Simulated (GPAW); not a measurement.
Ba2NF (R-3m), treated twice.

It takes space group R-3m (No. 166, trigonal). Conventional cell: a = 4.022 Å, b = 4.022 Å, c = 20.025 Å, α = 90.00°, β = 90.00°, γ = 120.00°. Nearest to Ba lie 3 N at 2.77 Å and 3 F at 2.95 Å. N has 6 Ba at 2.77 Å nearest. Nearest to F lie 6 Ba at 2.95 Å. Farther neighbours and most contacts between anions are not listed.

```xyz
4
Lattice="2.0108 1.1609 6.6751 -2.0108 1.1609 6.6751 0.0000 -2.3219 6.6751" Properties=species:S:1:pos:R:3 pbc="T T T"
Ba    0.0000    0.0000   15.1720
Ba    0.0000    0.0000    4.8533
N     0.0000    0.0000   10.0127
F     0.0000    0.0000    0.0000
```

The cell and positions are those that the Materials Project relaxed with its own functionals (PBE, PBE+U or r2SCAN), kept fixed. Spin-orbit coupling is left out unless a run names it.

The first (GPAW, G0W0 on LDA, PAW, 4×4×4 mesh, 98 bands, screening to 60 eV, Godby-Needs plasmon pole) moved the gap on the mesh from 0.91 eV to 1.62 eV.

Question: What gap does the second give (GPAW, G0W0 on LDA, PAW, 4×4×4 mesh, 98 bands, screening to 60 eV, full frequency, Hilbert transform)?

1.63 eV, that is +0.01 eV from the first. These two treatments agree here; that need not hold for other pole counts or grids.

These stock PAW sets were not made for GW.

In the G0W0 run levels were corrected at 2 k points alone, so a gap called «on the mesh» is the least over those, and an edge elsewhere would be missed.

Measured cost of this study's runs, whether or not they are used above (GPAW, LDA, Ba2NF, 4 atoms, cutoff 600 eV), all on 4 MPI ranks of Arm Neoverse V1, shared host:

| run | k-mesh | bands | screening cutoff | frequencies | wall time |
| --- | --- | --- | --- | --- | --- |
| SCF | 8×8×8 | – | – | – | 61 s |
| states at fixed density | 4×4×4 | 222 | – | – | 3.5 min |
| G0W0 | 4×4×4 | 98 | 60 eV | plasmon pole | 4.7 min |
| G0W0 | 4×4×4 | 98 | 60 eV | full frequency | 4.1 min |

Each time is that of one step. Some steps read the files of earlier runs, which need not all be listed here.

[Paths, hosts, dates, memory and timing lines, banners, echoed tables and standing remarks are left out of the program output.]

[Logs are printed without paths, hosts, clocks, repeated set-up lines and the standing remarks that a program may print on its own settings, such as how far it seeks lower states.]

[Runs of the session that timed out or met a known fault of the program may be left out.]

[Hosts, paths, dates, database ids (printed as entryN), source tags and the programs' standing remarks are cut or masked in the printed files.]
